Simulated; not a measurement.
## TlCl (Pm-3m): birefringence under uniaxial strain

Cubic TlCl (Pm-3m) is strained along the cube axis z = [001] with x and y held fixed, and the static electronic response is computed along x and z.

Symmetry: Pm-3m, No. 221, cubic system. The conventional cell has a = 3.834 Å, b = 3.834 Å, c = 3.834 Å, α = 90.00°, β = 90.00°, γ = 90.00°. Tl on site a has 8 Cl at 3.32 Å as nearest neighbours. Around Cl on site b lie 8 Tl at 3.32 Å.

Method: LDA, independent particles, k-mesh 6×6×6 with interpolation inside its cells, Gaussian parameter 0.1 eV.

Launch of the response step: `dft run input.yaml --threads 4 --pin off --max-ram 8192MiB --backend cpu --events-out ev --progress --plain --runs-dir out`. The series took 76 s in all, on 4 threads of Intel(R) Xeon(R) Processor @ 2.50GHz (Skylake/Cascade Lake) (shared host).

| strain along z (%) | ε∞ along x | ε∞ along z | ε_z − ε_x |
| --- | --- | --- | --- |
| -2.0 | 6.4046 | 6.4182 | +0.0136 |
| -1.0 | 6.3380 | 6.3429 | +0.0049 |
| +0.0 | 6.2747 | 6.2747 | +0.0000 |
| +1.0 | 6.2135 | 6.2129 | -0.0006 |
| +2.0 | ? | ? | ? |
| +3.0 | 6.0993 | 6.1081 | +0.0088 |

To first order the splitting is linear in the strain, ε_z − ε_x = −ε² (p₁₁ − p₁₂) · strain.

Working, on the rows shown:

| x = strain | y = ε_z − ε_x |
| --- | --- |
| -0.02 | 0.0136 |
| -0.01 | 0.0049 |
| 0 | 0 |
| 0.01 | -0.0006 |
| 0.03 | 0.0088 |

Means: x̄ = 0.002, ȳ = 0.00534. Σ(x − x̄)(y − ȳ) = -0.0001164, Σ(x − x̄)² = 0.00148. Slope = -0.0001164 / 0.00148 = -0.07865; intercept = ȳ − slope · x̄ = 0.0054973. The line misses the rows shown by at most 0.0065.

Problem. What does the fit predict for the withheld row, and how well does it do?

Solution. At x = 0.02 the line gives y = 0.0039243. The run gave +0.0026, so the interpolation is off by 0.0013, 9 % of the range in the table. The law describes these rows poorly: it misses even the rows shown by over a tenth of the range.

Between the rows on either side of x = 0 the slope is (-0.0006 − 0.0049) / (0.01 − (-0.01)) = -0.275. So p₁₁ − p₁₂ = +0.27 / 6.27² = +0.007, and 1 % of strain gives n_z − n_x = -0.0005. These are long-wavelength values at fixed fractional positions; over small gaps they hang strongly on the gap. The cell comes from an older database entry, whose edges can be off by a per cent or so. Excitons are left out and so are local fields. Spin-orbit coupling is left out.
